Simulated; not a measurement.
# The substitutional impurity Ba_K in KF (Fm-3m) at charge +1, part 2 of 2

One charge state (+1) of a substitutional impurity in KF (Fm-3m), run in a cell of 54 host atoms with 1 K taken out and 1 Ba put in.

Plane-wave PAW DFT, PBEsol; relaxation and single points of a defect supercell at fixed charge in a uniform background.

So far: The structure; Relaxation, PBEsol.

## (3) Single point

Level of this step: plane-wave PAW DFT, PBEsol; single point of a charged defect supercell on the structure relaxed with PBEsol; PAW set soft_1.

The relaxed structure is kept and the sampling changed to a 2×2×2 shifted mesh. This run also reports how far each state near the gap is spread.

The sampling is now a 2×2×2 shifted mesh.

The input, qp1.point/input.yaml:

```yaml
crystal:
  checkpoint: "../qp1.relax.run"
  host: checkpoint
total_charge: 1
basis:
  ecutwfc: 420
  xc_grid: 2
hamiltonian:
  xc: pbesol
  pseudopotentials: { kind: paw, paw: { folder: soft_1 }, xc_functional: pbe }
kpoints:
  mp_grid: { grid: [2, 2, 2], shift: [0.5, 0.5, 0.5] }
scf:
  occupations: { method: fermi_dirac, width: 0.01 }
  max_iter: 80
output:
  forces: true
  eigenvalues: true
  charged_corrections:
    epsilon: 2.02
    static_epsilon: 6.21
    defect_position: [0.666667, 0.666667, 0.333333]
  eigenstates: { localisation: true }
  populations: true
  band_densities: [{ bands: [v1, v1] }, { bands: [c1, c1] }]
  write_density: true
  write_potential: true
  volumetric_format: npy
checkpoint:
  read: "../qp1.relax.run"
  write: "../qp1.point.run"
  compress: false
  write_wavefunctions: false
  write_every: 100000
```

Launch:

```sh
$ dft run input.yaml --threads 4 --pin off --max-ram 7536MiB --backend cpu --events-out ev --progress --plain --runs-dir out
```

Numbers of over 12 decimals in the logs are rounded to 6 here.

Output:

```text
[...]
crystal.checkpoint: the structure is that of <dir>, a `relax` run, at its step 4: its result, under pbesol at a charge of 1 e; 54 atoms read, 0 with a starting moment; crystal.structure_sha256 for this input is
[...]
Crystal: 54 atoms, lattice volume = 1009.949 Å³
Basis set: ecut = 420 eV, 19795 PW (Γ), exchange–correlation on 160×160×160 points (8 copies of the dense FFT grid, shifted against one another)
Bands: 270, of which v1, the nominal top of the filled ones, is band 216 counted from 1 (215 counted from 0)
Symmetry: 1 space group operations
[...]
k-points: 4 of 8 (time reversal used)
[...]
SCF iter   4: F=-66970.172083 eV  HF=-66970.172083 eV  |F-HF|=6.45e-8  |Δ(HF+E_count)|=   2.75e-7  Δρ=3.75e-6  dr2=8.02e-8  ethr=2.31e-11  ⟨swp⟩=10.2  Hψ=7774  notcnv=0
SCF 1 converged in 4 iterations: F = -66970.172083 eV  dr2 = 8.02e-8
[...]
SCF converged after 4 iterations
Free energy (F): -66970.172083 eV
[...]
Internal energy: -66970.172083 eV  (E = F + TS)
E sigma→0 (E₀):  -66970.172083 eV
Fermi energy:    4.908391 eV
[...]
--- Forces (eV/Å), atoms counted from 1 ---
  atom   1  K     -0.00097672    -0.00188830     0.00848837
  atom   2  F     -0.00827172     0.00500509     0.00082503
  [... 10 atoms left out ...]
  atom  13  K      0.00047073    -0.00006036     0.00955164
  [... 1 atom left out ...]
  atom  15  K      0.00853265     0.00786072     0.01027326
  [... 12 atoms left out ...]
  atom  28  F     -0.00253403     0.00034013     0.01495650
  [... 3 atoms left out ...]
  atom  32  F     -0.00028616     0.01561719     0.00033858
  [... 1 atom left out ...]
  atom  34  F     -0.01566452    -0.00009702    -0.00077792
  [... 2 atoms left out ...]
  atom  37  K      0.00234934    -0.00513552     0.01279194
  [... 6 atoms left out ...]
  atom  44  F      0.01417500    -0.00065395    -0.00023608
  [... 1 atom left out ...]
  atom  46  F     -0.00233375    -0.01434910    -0.00037388
  [... 3 atoms left out ...]
  atom  50  F     -0.00303340    -0.00201595    -0.01093564
  atom  51  Ba    -0.00185540    -0.00150731    -0.00444744
  [... 3 atoms left out ...]
  max |Σ_I F_I| component: 2.50e-6 eV/Å
--- Charged-cell corrections in eV (Makov–Payne, q = +1.000 e, ε = 2.020 of the electrons, 6.210 with the ions) ---
[...]
E_corr1          = +1.026070  (monopole, q²α_M/2εL)
  F Makov-Payne    = n/a  (the rows are of the electrons' constant alone; dft place-levels tells what screens the charge)
[...]
--- Band table (eV) ---
[...]
[... further k-points left out ...]
--- Löwdin populations: 54 sites ---
  site symbol       q [e]
     0      K      8.1401
     1      F      7.7726
  [... 10 atoms left out ...]
    12      K      8.1500
  [... 1 atom left out ...]
    14      K      8.1501
  [... 12 atoms left out ...]
    27      F      7.7674
  [... 3 atoms left out ...]
    31      F      7.7674
  [... 1 atom left out ...]
    33      F      7.7674
  [... 2 atoms left out ...]
    36      K      8.1501
  [... 6 atoms left out ...]
    43      F      7.7674
  [... 1 atom left out ...]
    45      F      7.7674
  [... 3 atoms left out ...]
    49      F      7.7674
    50     Ba      8.0721
  [... 3 atoms left out ...]
  spilling = 0.005400 (of n_electrons = 432.000000)
--- Band densities, each state counted as filled ---
  window                                       electrons  max residual (eV)  cut levels
  bands: [v1, v1]                               2.000000             3.3e-9           1
  bands: [c1, c1]                               2.000000             4.5e-5           0
```

Elapsed: 86 s, on 4 threads of Intel Xeon Platinum 8259CL at 2.50GHz (Skylake/Cascade Lake), shared host; peak memory 4.8 GiB.

The column dr2 measures how far the density is from self-consistency, as an energy; F and HF (Harris–Foulkes) agree once it is small.

Under PBEsol at a 2×2×2 shifted mesh the largest force component on this structure is 0.02 eV/Å.

From eigenstates.tsv, first k-point; energies on the run's zero. The participation number counts the atoms that a state is spread over, of 54; bands count from 0.

| spin | band | energy (eV) | occupation | participation | largest share on | share |
| --- | --- | --- | --- | --- | --- | --- |
| both | 210 | 1.701 | 2.00 | 12.0 | F52 | 0.16 |
| both | 211 | 1.701 | 2.00 | 12.0 | F52 | 0.15 |
| both | 212 | 1.703 | 2.00 | 16.5 | F16 | 0.08 |
| both | 213 | 1.706 | 2.00 | 13.1 | F20 | 0.11 |
| both | 214 | 1.735 | 2.00 | 16.7 | F26 | 0.08 |
| both | 215 | 1.735 | 2.00 | 16.6 | F26 | 0.08 |
| both | 216 | 8.068 | 0.00 | 53.4 | F28 | 0.02 |
| both | 217 | 9.309 | 0.00 | 14.0 | Ba51 | 0.23 |
| both | 218 | 9.368 | 0.00 | 6.9 | Ba51 | 0.35 |
| both | 219 | 9.369 | 0.00 | 6.9 | Ba51 | 0.35 |
| both | 220 | 9.477 | 0.00 | 28.5 | Ba51 | 0.13 |

Under PBEsol at the first k-point of a 2×2×2 shifted mesh, the highest filled state is spread over 17 of 54 atoms, and the lowest empty one, 6.33 eV above it, is spread over 53 of 54 atoms.

Valence electrons by atom (Löwdin), nearest atoms first, with the excess over far atoms of the same element, which can also hold differences between inequivalent host sites (the log counts sites from 0):

| atom | distance from the centre (Å) | electrons | excess |
| --- | --- | --- | --- |
| Ba51 | 0.01 | 8.072 | - |
| F50 | 2.55 | 7.767 | -0.005 |
| F44 | 2.55 | 7.767 | -0.005 |
| F46 | 2.56 | 7.767 | -0.005 |
| F32 | 2.56 | 7.767 | -0.005 |
| F34 | 2.56 | 7.767 | -0.005 |
| F28 | 2.57 | 7.767 | -0.005 |
| K15 | 3.82 | 8.150 | 0.009 |

Smooth density of the highest filled band in the ac plane at fractional y = 0.667, through the centre, with atoms of K and Ba within 0.45 Å of it.

Ten steps, logarithmic in the rise over the least value, from '_' (-0.03 × 1e-3 Å⁻³) to '@' (1.63 × 1e-3 Å⁻³), each cell a mean:
```
%%####++========--++##@@@@##==------==**##**@@%%++==******==++%%
##**======++++++==--++##%%##======++======--##%%**==**######++++
==++==::--==++**++==--==++==--====++++==------====--++**%%%%**==
--========..++++++==--++****++==++======------====----++**####++
--==++++==++::--====--++**####**++::====------==++==++====++**++
----++**++++==----++++==++##%%##**====**++::--==++++++==--++**++
**==--========++++**%%##==++####**++++%%%%++++========--==##@@@@
%%##++----==--==##%%##%%##==++**++++--##%%##%%##==--------**%%@@
@@@@%%++++****++==##%%**++==--------::--++++%%%%++==++**++++==**
##%%##++++######**==++++----::::::::::::::--++++====**######++==
--====----**##%%%%**++--::::::::::::::::::::::::::--++##%%%%**++
----====++==**######**==--::::--::..::::::::::::::--==****##**++
----==++====--==++++++==--::::..::::::::::::::::::::==--==++++==
======++++======++++==--::::::::::::::::::::::::::::::::::--++++
%%**========--++##@@%%++--::::::::::::----::::::::::::::::==##%%
##**--::--------==##%%**==--::::::::::::::::::::::::::::::--++##
%%%%##==----------**%%%%##==::::::::::::::::::--::::::::::::--**
**%%##++============**####==::::::::::::::::::--::::::::::::::--
========::==++++++----======--::--::::::::::::::::::::::::::::--
++********::++==++----++******++----::::::::::::::..--__::::::==
++**####**++==--------++**####****--::::::::::::::::__--::::::--
==++##%%%%##++==++**++==**##%%##**==------::::::::::::::::::----
##++++**##****++##@@@@++==**####**====####==--::::::--::::--==++
%%%%**====++====**@@@@##**====++==--==%%%%####++--======--==**##
```
Columns run along a (11.3 Å), rows up along c (11.3 Å). Atoms in or near the plane, at fractional coordinates: K at (0.01, 0.99), K at (0.01, 0.33), K at (0.00, 0.67), K at (0.33, 0.00), K at (0.33, 0.33), K at (0.33, 0.67), K at (0.67, 0.99), Ba at (0.67, 0.33), K at (0.67, 0.67).

Smooth density of the lowest empty band in the ac plane at fractional y = 0.667, through the centre, with atoms of K and Ba within 0.45 Å of it.

Ten steps, logarithmic in the rise over the least value, from '_' (0.34 × 1e-3 Å⁻³) to '@' (8.12 × 1e-3 Å⁻³), each cell a mean:
```
@@%%**::**####**====%%@@%%::++**####**--##%%@@##::**######**==%%
++**==::**######**++--++++__==**######**====**++..++########**--
++====++**##########**++==++****##########**++==++**##########**
####****########################################################
##############********##############******##############********
++**########**==::::--++**########**--::--==**########**++--..--
**--++**####**--==####**==**######**__**%%##====**####**++..**##
@@##--++####**==--%%@@@@##--########==**@@@@@@++==**####**::##@@
@@%%++--**####**==++%%@@%%..**##%%%%##==**@@@@##::**######++--##
++++----**######**++==++==::**##%%%%%%##**==++==::**########**--
++====++**############******##%%%%%%%%%%%%####****############**
############################%%%%%%%%##%%%%%%%%%%%%%%%%##########
##############******####%%%%%%%%####******##%%%%%%%%%%%%##******
==**########**++::::==**##%%%%%%##++::++++==++##%%%%%%%%**==::--
##--++######**--==%%%%++++##%%%%##++==%%%%%%**==##%%%%%%**::##%%
@@##--++######++==%%@@@@**++##%%%%**--%%%%**%%##==##%%%%##==##@@
@@@@**--**####**==++%%@@%%::**%%%%%%**++####%%%%++++##%%%%##==%%
++**==::**######**++==**++__**##%%%%%%**==**%%##++==##%%%%%%##==
**++==++**##########**++==++####%%%%%%%%##**==--==**##%%%%%%%%##
################################%%%%%%%%%%%%########%%%%%%%%%%%%
##############******####################%%%%%%%%%%%%%%%%########
++**########**++::::--++**########**++====**##%%%%%%%%####++====
**==++######**----####++--**######**__**%%##==**##%%%%##**::**%%
@@%%--++####**++::%%@@@@**--**####**--**@@@@@@==++##%%##**--##@@
```
Columns run along a (11.3 Å), rows up along c (11.3 Å). Atoms in or near the plane, at fractional coordinates: K at (0.01, 0.99), K at (0.01, 0.33), K at (0.00, 0.67), K at (0.33, 0.00), K at (0.33, 0.33), K at (0.33, 0.67), K at (0.67, 0.99), Ba at (0.67, 0.33), K at (0.67, 0.67).

Valence density in the ac plane at fractional y = 0.667, through the centre, with atoms of K and Ba within 0.45 Å of it. It is the smooth field of the valence electrons, not physical close to the nuclei.

Ten even steps from '_' (0.0 e/Å³) to '@' (4.2 e/Å³), each cell a mean:
```
@@@@++..__________--##@@##::__________..**@@@@++..__________::**
==++--..____________::----::____________..--++--..____________..
________________________________________________________________
________________________________________________________________
________________________________________________________________
________________..::..________________..::..________________....
++::__________..==####==..__________..==##**--____________::++**
@@**::__________--%%@@@@==..__________==%%@@%%--__________..**@@
@@%%==..__________--##%%**::__________..==##%%++..__________::**
--==::______________..--::..______________::--::..____________..
________________________________________________________________
________________________________________________________________
________________________________________________________________
________________......______________..::::..________________....
++::__________..--****--____________::--::::::..__________..==**
@@##--__________--%%@@%%==__________..--....::::..________..++@@
@@%%++..________..==%%@@**::__________::::::..--::__________..++
--==--..____________::==--..____________..::::::::____________..
____________________________________________....________________
________________________________________________________________
________________________________________________________________
________________......________________....__________________....
==..____________--****==..__________..--++==::____________..==++
@@**::__________::##@@@@++..________..==@@@@##::__________..++@@
```
Columns run along a (11.3 Å), rows up along c (11.3 Å). Atoms in or near the plane, at fractional coordinates: K at (0.01, 0.99), K at (0.01, 0.33), K at (0.00, 0.67), K at (0.33, 0.00), K at (0.33, 0.33), K at (0.33, 0.67), K at (0.67, 0.99), Ba at (0.67, 0.33), K at (0.67, 0.67).

From the caveats of place-levels on the PBEsol run of this state at a 2×2×2 shifted mesh, each cut to its opening words:

- charge +1: it parts from the run at its places by a charge that spreads by about 3.6 Å along one vector (1.6 Å or more is wide), by its potential at epsilon 2.02, taken [...]
- charge +1: its alignment with the host at atomic sites is doubtful: the cell is too small to show whether the defect's potential has decayed: take a larger one

## (4) Outcome

- charge: +1
- total moment: none, the run has no spin polarisation
- energy gained in the first finished relaxation of this state as set up: 0.66 eV, from the randomly displaced start
- largest displacement from the ideal sites: 0.10 Å
- neighbours of Ba51: F 2.56, F 2.56, F 2.56, F 2.56, F 2.56, F 2.56 Å
- move of Ba51 off its site: 0.00 Å
- highest filled state at the first k-point: spread over 17 of 54 atoms
- lowest empty state at the first k-point: 6.33 eV above it, spread over 53 of 54 atoms

In words: At charge +1 the cell relaxes by 0.66 eV from its start (a figure that depends in part on that start) in its first finished relaxation; after the last one (PBEsol) atoms stand up to 0.10 Å from the ideal sites; at the first k-point the highest filled state is spread over 17 of 54 atoms and the lowest empty one lies 6.33 eV above it. place-levels (PBEsol) holds charge +1 at 0 μB, and puts (+1/0) at 6.22 eV (with band filling) above the valence top, with a gap of 6.15 eV. The energy fell by 0.663 eV from the randomly displaced start; against the sites as typed, F44 ends farthest off, by 0.10 Å, once the mean shift is taken out. Against a neutral run at the same places, place-levels reads the difference in charge as wide (3.57 Å where it is widest against the cell, wide from 1.59 Å); the carrier so read can be that of either run. Keep in mind: PBEsol makes the gap too small and tends to spread out bound carriers; spin–orbit coupling, which can matter with heavy atoms, is left out.

[Logs are printed without paths, hosts, clocks, repeated set-up lines and the standing remarks that a program may print on its own settings, such as how far it seeks lower states.]

[Hosts, paths, dates, database ids (printed as entryN), source tags and the programs' standing remarks are cut or masked in the printed files.]

[A defect's name tells the site on which it was built; relaxed atoms can leave that site.]

[For some hosts the program warned that the k-mesh of the response run may be too coarse for force constants and the static dielectric constant; such warnings are not shown here.]
